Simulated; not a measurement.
## GaP (P6_3mc): from the cell to its phonons

How does GaP (P6_3mc) vibrate, and is this structure a minimum?

Program: an electronic-structure code. Level of theory: DFT LDA, scalar-relativistic, plane waves, PAW; PAW set soft_1. Results are calculated unless marked as measured.

### Step 1. Starting point

The structure is hexagonal, space group P6_3mc (No. 186). Conventional cell: a = 3.842 Å, b = 3.842 Å, c = 6.333 Å, α = 90.00°, β = 90.00°, γ = 120.00°. Ga has 4 P at 2.36 to 2.37 Å nearest. Nearest to P lie 4 Ga at 2.36 to 2.37 Å. Farther neighbours are not listed.

### Step 2. Relaxation

Harmonic phonons are second derivatives at a point where the forces vanish, and they are wanted at zero stress, so atoms and cell are relaxed first.

input.yaml

```yaml
crystal:
  lattice:
    - [3.8417188846, 0.0, 0.0]
    - [-1.9208594423, 3.3270261483, 0.0]
    - [0.0, 0.0, 6.33293273]
  atoms:
    - { symbol: Ga, position: [0.66666667, 0.33333333, 0.50005449] }
    - { symbol: Ga, position: [0.33333333, 0.66666667, 5.449e-05] }
    - { symbol: P, position: [0.66666667, 0.33333333, 0.87394551] }
    - { symbol: P, position: [0.33333333, 0.66666667, 0.37394551] }
kpoints:
  mp_grid: { grid: [9, 9, 4] }
hamiltonian:
  xc: lda
  pseudopotentials: { kind: paw, paw: { folder: soft_1 }, xc_functional: pbe }
scf:
  occupations: { method: gaussian, width: 0.02 }
output:
  forces: true
  stress: true
  eigenvalues: true
relax:
  adjacent_minimum: "off"
  f_tol: 0.005
  max_steps: 80
  cell: { stress_tol: 0.05 }
```

Launch:

```bash
$ dft run input.yaml --threads 4 --pin off --max-ram 8192MiB --backend cpu --events-out ev --progress --plain --runs-dir out
```

Numbers of over 12 decimals in the logs are rounded to 6 here.

Output:

```text
Engine: dft, x86_64-unknown-linux-gnu
Pseudopotentials: kind: paw
Pseudopotential: Ga, paw, valence charge 13, recommended cutoff 420 eV (normal), soft_1/Ga.paw
Pseudopotential: P, paw, valence charge 5, recommended cutoff 420 eV (normal), soft_1/P.paw
Functional definition: SPW92
  exchange = slater_x
  correlation = pw_c
Crystal: 4 atoms, lattice volume = 80.944 Å³
Basis set: ecut = 420 eV, 1581 PW (Γ)
Bands: 22, of which v1, the nominal top of the filled ones, is band 18 counted from 1 (17 counted from 0)
Symmetry: 12 space group operations
Space group: P63mc (ITA 186), of the structure as read, at distance tolerance 4.3e-5 Å
k-points: 36 of 324 (time reversal used)
Non-local potential: Ga, projectors of the file, l = 0: 2, l = 1: 2, l = 2: 3, l = 3: 1
Non-local potential: P, projectors of the file, l = 0: 2, l = 1: 2, l = 2: 1
PAW form: soft (Blöchl's): semilocal exchange-correlation on the pseudo side does not see the compensation charge
PAW frozen core: Ga, regenerated for the run's functional, and the local potential with it (the file was generated under x = pbe(κ = 0.804, μ = 0.219515), c = pbe(β = 0.066725))
PAW frozen core: P, regenerated for the run's functional, and the local potential with it (the file was generated under x = pbe(κ = 0.804, μ = 0.219515), c = pbe(β = 0.066725))
PAW one-centre angular grid: Ga, 590 points (default); XC on 64 Gauss nodes
PAW one-centre angular grid: P, 110 points (default); XC on 64 Gauss nodes
Initial density: superposition of atomic densities (chi_scale 0.1, normalization cell, long waves kept (reshape's long-wave potential 0.00 eV rms))
Initial wavefunctions: pseudopotential atomic-orbital guess
Functional: x = slater, c = lda
SCF iter   1: F=—  HF=-8867.863367 eV  |F-HF|=—  |Δ(HF+E_count)|=         —  Δρ=4.37e-2  dr2=1.29e0  ethr=3.10e-3  ⟨swp⟩=7.0  Hψ=4243  notcnv=0
preconditioner: auto → Resta (q_TF=auto, 2.384 Å⁻¹)  ε∞=4.2  [insulator: Δε(μ)=1.494 eV  Ē_g=13.783 eV  σ=0.020 eV  W_gap=1.00  n_scr=22 (ndim 8)  ℏωp=24.8 eV  f_vac=0.000  D(μ)=0.00/eV (n_scr^D=0)  ε∞_Penn≈4.2]
SCF iter   2: F=—  HF=-8867.587265 eV  |F-HF|=—  |Δ(HF+E_count)|=   2.76e-1  Δρ=2.48e-2  dr2=3.79e-1  ethr=3.10e-3  ⟨swp⟩=2.0  Hψ=1224  notcnv=0
SCF iter   3: F=—  HF=-8867.503424 eV  |F-HF|=—  |Δ(HF+E_count)|=   8.38e-2  Δρ=4.58e-3  dr2=1.88e-2  ethr=1.05e-3  ⟨swp⟩=3.1  Hψ=1589  notcnv=0
SCF iter   4: F=—  HF=-8867.486894 eV  |F-HF|=—  |Δ(HF+E_count)|=   1.65e-2  Δρ=1.98e-3  dr2=4.45e-3  ethr=5.21e-5  ⟨swp⟩=3.0  Hψ=1722  notcnv=0
SCF iter   5: F=—  HF=-8867.485757 eV  |F-HF|=—  |Δ(HF+E_count)|=   1.14e-3  Δρ=8.30e-4  dr2=6.32e-4  ethr=1.24e-5  ⟨swp⟩=2.0  Hψ=1584  notcnv=0
SCF iter   6: F=—  HF=-8867.485982 eV  |F-HF|=—  |Δ(HF+E_count)|=   2.25e-4  Δρ=9.80e-5  dr2=1.00e-5  ethr=1.76e-6  ⟨swp⟩=2.5  Hψ=1468  notcnv=0
SCF iter   7: F=—  HF=-8867.485987 eV  |F-HF|=—  |Δ(HF+E_count)|=   5.10e-6  Δρ=2.93e-5  dr2=5.66e-7  ethr=2.78e-8  ⟨swp⟩=3.0  Hψ=1448  notcnv=0
SCF iter   8: F=-8867.485988 eV  HF=-8867.485988 eV  |F-HF|=6.80e-9  |Δ(HF+E_count)|=   6.58e-7  Δρ=4.81e-6  dr2=2.03e-8  ethr=2.78e-10  ⟨swp⟩=7.0  Hψ=3906  notcnv=0
SCF 1 converged in 8 iterations: F = -8867.485988 eV  dr2 = 2.03e-8
  greatest PAW one-centre occupation: 0.995 electrons in one spin orbital (limit 2), on the Ga atom at site 1 (counted from 0), in its partial waves of l = 2
relax step   1: F+E_penalty+E_count = -8867.48598763 eV  Δ(F+E_penalty+E_count) = +0.000e0 eV  max|allowed force component| = 7.953e-3 eV/Å  Δτ_max = 0.0000 Å  P = -2.764 GPa  Ω = 80.944 Å³  (8 SCF iters, dr2 threshold 1.00e-7 eV, accepted)
Crystal: 4 atoms, lattice volume = 79.043 Å³
Basis set: ecut = 420 eV, 1521 PW (Γ)
Initial density: handed on by an earlier stage of this run
Initial wavefunctions: those handed on with the density
iter 1 solved again at ethr=5.15e-6 eV; its pass at ethr=3.10e-3 eV (dr2=1.85e-3 eV) is discarded
SCF iter   1: F=—  HF=-8867.508393 eV  |F-HF|=—  |Δ(HF+E_count)|=         —  Δρ=1.28e-3  dr2=1.87e-3  ethr=5.15e-6  ⟨swp⟩=2.2  Hψ=5027  notcnv=0
preconditioner: auto → Resta (q_TF=auto, 2.393 Å⁻¹)  ε∞=4.2  [insulator: Δε(μ)=1.270 eV  Ē_g=13.973 eV  σ=0.020 eV  W_gap=1.00  n_scr=22 (ndim 8)  ℏωp=25.1 eV  f_vac=0.013  D(μ)=0.00/eV (n_scr^D=0)  ε∞_Penn≈4.2]
SCF iter   2: F=—  HF=-8867.507909 eV  |F-HF|=—  |Δ(HF+E_count)|=   4.84e-4  Δρ=6.89e-4  dr2=5.52e-4  ethr=5.15e-6  ⟨swp⟩=1.9  Hψ=942  notcnv=0
SCF iter   3: F=—  HF=-8867.507753 eV  |F-HF|=—  |Δ(HF+E_count)|=   1.56e-4  Δρ=1.20e-4  dr2=1.97e-5  ethr=1.53e-6  ⟨swp⟩=2.0  Hψ=1040  notcnv=0
SCF iter   4: F=—  HF=-8867.507752 eV  |F-HF|=—  |Δ(HF+E_count)|=   5.14e-7  Δρ=5.53e-5  dr2=2.08e-6  ethr=5.46e-8  ⟨swp⟩=2.1  Hψ=1409  notcnv=0
SCF iter   5: F=—  HF=-8867.507751 eV  |F-HF|=—  |Δ(HF+E_count)|=   1.49e-6  Δρ=3.04e-5  dr2=5.00e-7  ethr=1.11e-9  ⟨swp⟩=7.7  Hψ=4360  notcnv=0
SCF iter   6: F=-8867.507751 eV  HF=-8867.507751 eV  |F-HF|=4.87e-10  |Δ(HF+E_count)|=   8.67e-8  Δρ=5.98e-6  dr2=2.40e-8  ethr=1.11e-9  ⟨swp⟩=4.5  Hψ=3071  notcnv=0
SCF 2 converged in 6 iterations: F = -8867.507751 eV  dr2 = 2.40e-8
  greatest PAW one-centre occupation: 0.994 electrons in one spin orbital (limit 2), on the Ga atom at site 1 (counted from 0), in its partial waves of l = 2
relax step   2: F+E_penalty+E_count = -8867.50775099 eV  Δ(F+E_penalty+E_count) = -2.176e-2 eV  max|allowed force component| = 1.223e-3 eV/Å  Δτ_max = 0.0001 Å  P = -0.820 GPa  Ω = 79.043 Å³  energy of the carried Pulay correction = +2.410e-4 eV  (6 SCF iters, dr2 threshold 4.00e-7 eV, accepted)
Crystal: 4 atoms, lattice volume = 78.266 Å³
iter 1 solved again at ethr=8.47e-7 eV; its pass at ethr=3.10e-3 eV (dr2=3.05e-4 eV) is discarded
SCF iter   1: F=—  HF=-8867.509853 eV  |F-HF|=—  |Δ(HF+E_count)|=         —  Δρ=5.47e-4  dr2=3.37e-4  ethr=8.47e-7  ⟨swp⟩=2.8  Hψ=4786  notcnv=0
preconditioner: auto → Resta (q_TF=auto, 2.397 Å⁻¹)  ε∞=4.2  [insulator: Δε(μ)=1.295 eV  Ē_g=14.007 eV  σ=0.020 eV  W_gap=1.00  n_scr=22 (ndim 8)  ℏωp=25.2 eV  f_vac=0.013  D(μ)=0.00/eV (n_scr^D=0)  ε∞_Penn≈4.2]
SCF iter   2: F=—  HF=-8867.509766 eV  |F-HF|=—  |Δ(HF+E_count)|=   8.68e-5  Δρ=2.92e-4  dr2=9.81e-5  ethr=8.47e-7  ⟨swp⟩=2.0  Hψ=908  notcnv=0
SCF iter   3: F=—  HF=-8867.509738 eV  |F-HF|=—  |Δ(HF+E_count)|=   2.75e-5  Δρ=5.55e-5  dr2=3.92e-6  ethr=2.73e-7  ⟨swp⟩=2.0  Hψ=1042  notcnv=0
SCF iter   4: F=—  HF=-8867.509739 eV  |F-HF|=—  |Δ(HF+E_count)|=   3.33e-7  Δρ=3.50e-5  dr2=7.42e-7  ethr=1.09e-8  ⟨swp⟩=2.0  Hψ=1436  notcnv=0
SCF iter   5: F=-8867.509738 eV  HF=-8867.509738 eV  |F-HF|=4.33e-8  |Δ(HF+E_count)|=   6.89e-7  Δρ=1.33e-5  dr2=1.05e-7  ethr=1.11e-9  ⟨swp⟩=6.9  Hψ=4114  notcnv=0
SCF 3 converged in 5 iterations: F = -8867.509738 eV  dr2 = 1.05e-7
relax step   3: F+E_penalty+E_count = -8867.50973795 eV  Δ(F+E_penalty+E_count) = -1.987e-3 eV  max|allowed force component| = 5.954e-4 eV/Å  Δτ_max = 0.0004 Å  P = +0.050 GPa  Ω = 78.266 Å³  energy of the carried Pulay correction = +3.411e-4 eV  (5 SCF iters, dr2 threshold 4.00e-7 eV, accepted)
[...]
relax step   4: F+E_penalty+E_count = -8867.50974015 eV  Δ(F+E_penalty+E_count) = -2.203e-6 eV  max|allowed force component| = 2.467e-4 eV/Å  Δτ_max = 0.0002 Å  P = -0.000 GPa  Ω = 78.311 Å³  energy of the carried Pulay correction = +3.354e-4 eV  (4 SCF iters, dr2 threshold 9.03e-9 eV, accepted)
Initial wavefunctions: pseudopotential atomic-orbital guess (no wavefunctions were taken with the density)
iter 1 solved again at ethr=9.06e-7 eV; its pass at ethr=3.10e-3 eV (dr2=3.26e-4 eV) is discarded
SCF iter   1: F=—  HF=-8867.509419 eV  |F-HF|=—  |Δ(HF+E_count)|=         —  Δρ=2.86e-5  dr2=1.86e-7  ethr=9.06e-7  ⟨swp⟩=3.3  Hψ=6507  notcnv=0
eigensolver tolerance schedule: the retry pair's looser diagonalisation over-reported the residual by 1749.43 of it (diagonalisation noise at 1.05 of the residual, at the tolerance the schedule requests for it); recorded, not acted on — ethr = c·dr2/N_el stays at c = 1.0e-1
SCF iter   2: F=—  HF=-8867.509418 eV  |F-HF|=—  |Δ(HF+E_count)|=   1.33e-6  Δρ=2.84e-5  dr2=2.68e-7  ethr=5.18e-10  ⟨swp⟩=2.9  Hψ=1831  notcnv=0
SCF iter   3: F=—  HF=-8867.509418 eV  |F-HF|=—  |Δ(HF+E_count)|=   1.79e-8  Δρ=3.90e-6  dr2=4.12e-9  ethr=5.18e-10  ⟨swp⟩=2.0  Hψ=1293  notcnv=0
SCF iter   4: F=—  HF=-8867.509418 eV  |F-HF|=—  |Δ(HF+E_count)|=   3.12e-8  Δρ=8.92e-7  dr2=3.01e-10  ethr=1.14e-11  ⟨swp⟩=2.0  Hψ=1440  notcnv=0
SCF iter   5: F=—  HF=-8867.509418 eV  |F-HF|=—  |Δ(HF+E_count)|=   1.76e-9  Δρ=3.17e-7  dr2=5.50e-11  ethr=1.00e-12  ⟨swp⟩=7.0  Hψ=4181  notcnv=0
SCF iter   6: F=-8867.509418 eV  HF=-8867.509418 eV  |F-HF|=1.82e-12  |Δ(HF+E_count)|=  4.37e-11  Δρ=1.01e-7  dr2=5.62e-12  ethr=1.00e-12  ⟨swp⟩=5.0  Hψ=3000  notcnv=0
SCF 5 converged in 6 iterations: F = -8867.509418 eV  dr2 = 5.62e-12
  greatest PAW one-centre occupation: 0.995 electrons in one spin orbital (limit 2), on the Ga atom at site 0 (counted from 0), in its partial waves of l = 2
relax step   5: F+E_penalty+E_count = -8867.50941781 eV  Δ(F+E_penalty+E_count) = +3.223e-4 eV  max|allowed force component| = 2.587e-4 eV/Å  Δτ_max = 0.0000 Å  P = -0.002 GPa  Ω = 78.311 Å³  stress off target by 5.90e-3 GPa  SCF on the basis re-selected at this cell (its energy is not comparable with the rows above)  (6 SCF iters)
basis re-selected at this cell: Δ(F+E_penalty+E_count) = +3.223e-4 eV, ΔP = -0.002 GPa vs the last step (what re-selecting the basis moved, of the pressure what is left beyond the Pulay correction that the steps carried, after the strain that the cell walked since its last selection, with what the two solves' SCF thresholds leave and, on support functions, any second-order correction that the steps lacked; it is no m [...]
SCF converged after 6 iterations
Free energy (F): -8867.509418 eV
Harris-Foulkes:  -8867.509418 eV  (|F-HF|=1.82e-12)
Internal energy: -8867.509418 eV  (E = F + TS)
E sigma→0 (E₀):  -8867.509418 eV
Fermi energy:    8.002912 eV
--- Per-component energies (eV) ---
  E_band       = -117.127990
  E_kinetic    = 364.280203
  E_local      = -3321.756936  (includes V_loc(G=0)·N_el)
  E_nonlocal   = -114.481934
  E_hartree    = 2015.021882
  E_xc         = -271.886963
  E_vxc        = -237.170812  (∫ρ·V_xc dr)
  E_paw        = -4890.345630  (= ΣΔE_a)
  E_vpaw       = -838.041879  (= ΣTr[D̂ρ^β])
  E_aug_tail   = -0.000438  (compensation charges beyond the density's cutoff)
  E_ewald      = -2652.031270
  E_core_change = 3.691666  (= ΣΔE_core)
  E_smearing   = -0.000000  (= −TS)
  E_closure    = 0.000000  (closes the sum)
  Σ components = -8867.509418   (vs F -8867.509418, Δ=0.00e0)
--- Forces (eV/Å), atoms counted from 1 ---
  atom   1  Ga     0.00000000     0.00000000     0.00025885
  atom   2  Ga     0.00000000    -0.00000000     0.00025885
  atom   3  P     -0.00000000    -0.00000000    -0.00025860
  atom   4  P      0.00000000     0.00000000    -0.00025860
  max |Σ_I F_I| component: 4.91e-7 eV/Å
--- Stress (GPa, compression-positive) ---
       -0.005819       0.000000      -0.000000
        0.000000      -0.005819      -0.000000
       -0.000000      -0.000000       0.005899
  P = ⅓ Tr σ = -0.0019 GPa (-0.019 kbar)
--- Band table (eV; the first three rows and the last of 36) ---
  k-point 0: bands = [... 14 lower, 6.0471, 7.1582, 7.3597, 7.3597, 8.6459, 9.2521, 10.8821, 10.8821]
  k-point 1: bands = [... 14 lower, 6.2007, 6.2007, 7.1132, 7.1132, 8.8507, 10.0890, 11.1034, 11.1034]
  k-point 2: bands = [... 14 lower, 6.6136, 6.6136, 6.6136, 6.6136, 9.4394, 9.4394, 11.6792, 11.6792]
  k-point 35: bands = [... 14 lower, 3.1574, 3.1574, 5.5168, 5.5168, 9.7313, 9.7313, 12.0016, 12.0016]
--- Relaxed structure (4 steps of the walk, 4 accepted, 1 SCFs on fresh bases) ---
  F+E_penalty+E_count = -8867.50941781 eV   max|allowed force component| = 2.587e-4 eV/Å   (the final SCF, on the basis selected at the relaxed cell)
  cell:  # Å, volume = 78.3105 Å³
    - [3.799072, 0, 0]
    - [-1.899536, 3.290093, 0]
    - [0, 0, 6.265192]
  atoms:
    - { symbol: Ga, position: [0.666667, 0.333333, 0.500109] }
    - { symbol: Ga, position: [0.333333, 0.666667, 0.000108909] }
    - { symbol: P, position: [0.666667, 0.333333, 0.873891] }
    - { symbol: P, position: [0.333333, 0.666667, 0.373891] }
```

Wall time 31 s (4 threads of AMD EPYC (Zen 3), shared host); peak memory 0.39 GiB; 79 s of CPU time.

Relaxation path:

```csv
step,energy less that of the first step (eV),largest force component (eV/Å),pressure (GPa),volume (Å³)
1,0.0000,0.0080,-2.76,80.94
2,-0.0218,0.0012,-0.82,79.04
3,-0.0238,0.0006,0.05,78.27
4,-0.0238,0.0002,0.00,78.31
5*,-0.0234,0.0003,0.00,78.31
```

Relaxation steps marked * repeat the geometry before them on a plane-wave basis chosen anew for their cell, so energy and pressure can jump there.

The run keeps the 12 symmetry operations that it works with, so distortions that break them were not tested.

```csv
"conventional cell, symmetrised",before,after,change
a (Å),3.842,3.799,-1.1 %
b (Å),3.842,3.799,-1.1 %
c (Å),6.333,6.265,-1.1 %
volume (Å³/atom),20.24,19.58,-3.3 %
```

Numbers from this step:

```yaml
pressure: -0.001913 GPa
gap_on_the_k_mesh: 1.286 eV
volume_per_atom: 19.58 Å³
direct_gap_on_mesh: 1.286 eV
```

In this step the volume went from 20.24 to 19.58 Å³/atom.

### Step 3. Tight relaxation

Phonons need a cell at rest on their own settings, so the relaxation is repeated with tight tolerances on forces and stress, using the mesh and the filling of the phonon run that follows.

input.yaml

```yaml
crystal:
  lattice:
    - [3.7990721873, 0.0, 0.0]
    - [-1.8995360937, 3.290093025, 0.0]
    - [0.0, 0.0, 6.2651922563]
  atoms:
    - { symbol: Ga, position: [0.6666666667, 0.3333333333, 0.5001089093] }
    - { symbol: Ga, position: [0.3333333333, 0.6666666667, 0.0001089093] }
    - { symbol: P, position: [0.6666666667, 0.3333333333, 0.8738910907] }
    - { symbol: P, position: [0.3333333333, 0.6666666667, 0.3738910907] }
kpoints:
  mp_grid: { grid: [9, 9, 4] }
hamiltonian:
  xc: lda
  pseudopotentials: { kind: paw, paw: { folder: soft_1 }, xc_functional: pbe }
scf:
  occupations: { method: fixed }
output:
  forces: true
  stress: true
  eigenvalues: true
  write_density: true
  write_potential: true
  elf: true
  volumetric_format: npy
relax:
  adjacent_minimum: "off"
  f_tol: 0.001
  max_steps: 60
  cell: { stress_tol: 0.01 }
```

Output:

```text
[...]
Crystal: 4 atoms, lattice volume = 78.311 Å³
Basis set: ecut = 420 eV, 1521 PW (Γ)
Bands: 22, of which v1, the nominal top of the filled ones, is band 18 counted from 1 (17 counted from 0)
Symmetry: 12 space group operations
[...]
k-points: 36 of 324 (time reversal used)
[...]
cell:  # Å, volume = 78.3105 Å³
    - [3.799072, 2.8867547056988164e-11, 0.0]
    - [-1.899536, 3.290093, 0.0]
    - [0.0, 0.0, 6.2651922563]
  atoms:
    - { symbol: Ga, position: [0.666667, 0.333333, 0.500109] }
    - { symbol: Ga, position: [0.333333, 0.666667, 0.000108909] }
    - { symbol: P, position: [0.666667, 0.333333, 0.873891] }
    - { symbol: P, position: [0.333333, 0.666667, 0.3738910907] }
[key lines of the parts left out:]
SCF converged after 7 iterations
Free energy (F): -8867.509418 eV
Fermi energy:    7.359693 eV
P = ⅓ Tr σ = -0.0019 GPa (-0.019 kbar)
```

The job ended after 15 s (4 threads; peak memory 0.39 GiB).

Little changed from the start: no atom moved by 0.005 Å and no cell edge by 0.1 %.

Numbers from this step:

```
pressure : -0.001915 GPa
```

ELF in the ac plane at fractional y = 0.333, with atoms of Ga and P within 0.2 Å of it. It is the smooth field of the valence electrons, not physical close to the nuclei.

Values, 23 rows by 14 columns, each cell a mean:
```
0.54 0.34 0.26 0.30 0.45 0.69 0.83 0.81 0.60 0.39 0.49 0.76 0.84 0.78
0.61 0.38 0.28 0.33 0.52 0.75 0.85 0.74 0.30 0.06 0.13 0.61 0.84 0.82
0.62 0.39 0.27 0.32 0.53 0.75 0.81 0.61 0.14 0.01 0.02 0.41 0.78 0.80
0.55 0.32 0.20 0.25 0.46 0.68 0.76 0.62 0.24 0.09 0.13 0.48 0.74 0.74
0.43 0.22 0.12 0.17 0.34 0.58 0.72 0.74 0.66 0.59 0.62 0.72 0.74 0.66
0.28 0.12 0.06 0.08 0.21 0.44 0.67 0.80 0.87 0.90 0.89 0.83 0.73 0.55
0.18 0.07 0.03 0.05 0.13 0.32 0.56 0.71 0.80 0.82 0.81 0.75 0.63 0.43
0.14 0.07 0.04 0.05 0.11 0.24 0.39 0.46 0.48 0.49 0.49 0.47 0.42 0.31
0.18 0.12 0.10 0.11 0.16 0.23 0.27 0.28 0.25 0.23 0.24 0.27 0.27 0.25
0.27 0.25 0.23 0.24 0.27 0.27 0.26 0.22 0.13 0.07 0.09 0.19 0.25 0.26
0.41 0.44 0.44 0.44 0.44 0.35 0.27 0.17 0.04 0.04 0.03 0.11 0.24 0.29
0.54 0.60 0.59 0.60 0.58 0.43 0.29 0.16 0.03 0.06 0.03 0.10 0.24 0.34
0.65 0.68 0.67 0.68 0.67 0.53 0.33 0.21 0.09 0.04 0.05 0.16 0.28 0.42
0.69 0.70 0.68 0.69 0.70 0.61 0.40 0.28 0.22 0.18 0.20 0.25 0.33 0.51
0.65 0.66 0.64 0.65 0.66 0.60 0.44 0.31 0.26 0.25 0.25 0.27 0.37 0.54
0.55 0.58 0.58 0.58 0.56 0.49 0.38 0.29 0.23 0.21 0.21 0.25 0.33 0.44
0.42 0.49 0.52 0.50 0.45 0.35 0.24 0.17 0.14 0.13 0.13 0.15 0.20 0.29
0.29 0.38 0.43 0.41 0.33 0.23 0.13 0.08 0.06 0.05 0.05 0.06 0.10 0.17
0.19 0.27 0.31 0.29 0.23 0.14 0.08 0.05 0.04 0.04 0.04 0.04 0.06 0.10
0.18 0.23 0.25 0.24 0.20 0.15 0.12 0.11 0.11 0.11 0.11 0.11 0.11 0.13
0.23 0.23 0.23 0.23 0.23 0.25 0.28 0.32 0.35 0.36 0.36 0.33 0.30 0.26
0.32 0.25 0.23 0.24 0.29 0.40 0.53 0.60 0.61 0.60 0.61 0.61 0.56 0.47
0.41 0.28 0.25 0.27 0.36 0.55 0.71 0.76 0.73 0.68 0.70 0.75 0.74 0.65
```
Columns run along a (3.8 Å), rows up along c (6.3 Å). Atoms in or near the plane, at fractional coordinates: Ga at (0.67, 0.50), P at (0.67, 0.87).

Electrostatic potential energy in the ac plane at fractional y = 0.333, with atoms of Ga and P within 0.2 Å of it. With pseudopotentials it is smooth inside the atoms' cores, unlike the true potential.

Values in eV, 23 rows by 14 columns, each cell a mean:
```
  6   5   4   5   6   6   1 -12 -29 -35 -33 -19  -3   5
  7   7   6   6   7   5  -5 -25 -39 -41 -41 -33 -12   2
  7   8   8   8   8   5  -8 -31 -40 -41 -41 -37 -16   1
  8   9  10  10   9   6  -5 -26 -40 -41 -41 -34 -12   3
  9  10  10  10  10   7   1 -13 -30 -36 -34 -20  -3   5
 10  11  11  11  10   9   6   2  -6 -11  -9  -1   5   8
 10  11  11  11  11  10   8   6   3   2   2   5   7   9
 10  11  11  11  11   9   7   4   1  -1   0   3   6   9
  9  10  11  11  10   8   4  -2  -1   3   1  -2   1   6
  9  10  10  10   9   6  -1   1  16  21  20   5  -2   4
  8   9   9   9   8   4  -2  10  25  26  26  19   0   1
  7   8   8   8   7   4  -2  11  25  26  26  20   0   1
  7   7   6   7   7   5  -2   4  21  25  25  10  -2   2
  7   6   5   5   6   6   2  -2   2   7   4  -2   0   5
  7   6   5   5   6   7   6   3  -1  -2  -2   1   5   7
  8   7   6   7   8   9   9   8   6   6   6   7   9   9
  9   9   8   8   9  10  10  10   9   9   9  10  10  10
 10  10   9   9  10  10  11  11  11  10  11  11  11  11
 10  10  10  10  10  10  11  11  11  11  11  11  11  11
 10   9   9   9   9  10  10  11  11  11  11  11  11  10
  8   7   7   7   8   9  10  10   9   9   9  10  10   9
  7   6   4   5   6   8   8   7   5   4   5   7   8   8
  7   5   3   4   5   7   6   2  -4  -9  -7   0   5   7
```
Columns run along a (3.8 Å; values clipped at the 3rd and 97th percentile), rows up along c (6.3 Å). Atoms in or near the plane, at fractional coordinates: Ga at (0.67, 0.50), P at (0.67, 0.87).

[end of part 1 of 2]

[Logs are printed without paths, hosts, clocks, repeated set-up lines and the standing remarks that a program may print on its own settings, such as how far it seeks lower states.]

[Hosts, paths, dates, database ids (printed as entryN), source tags and the programs' standing remarks are cut or masked in the printed files.]
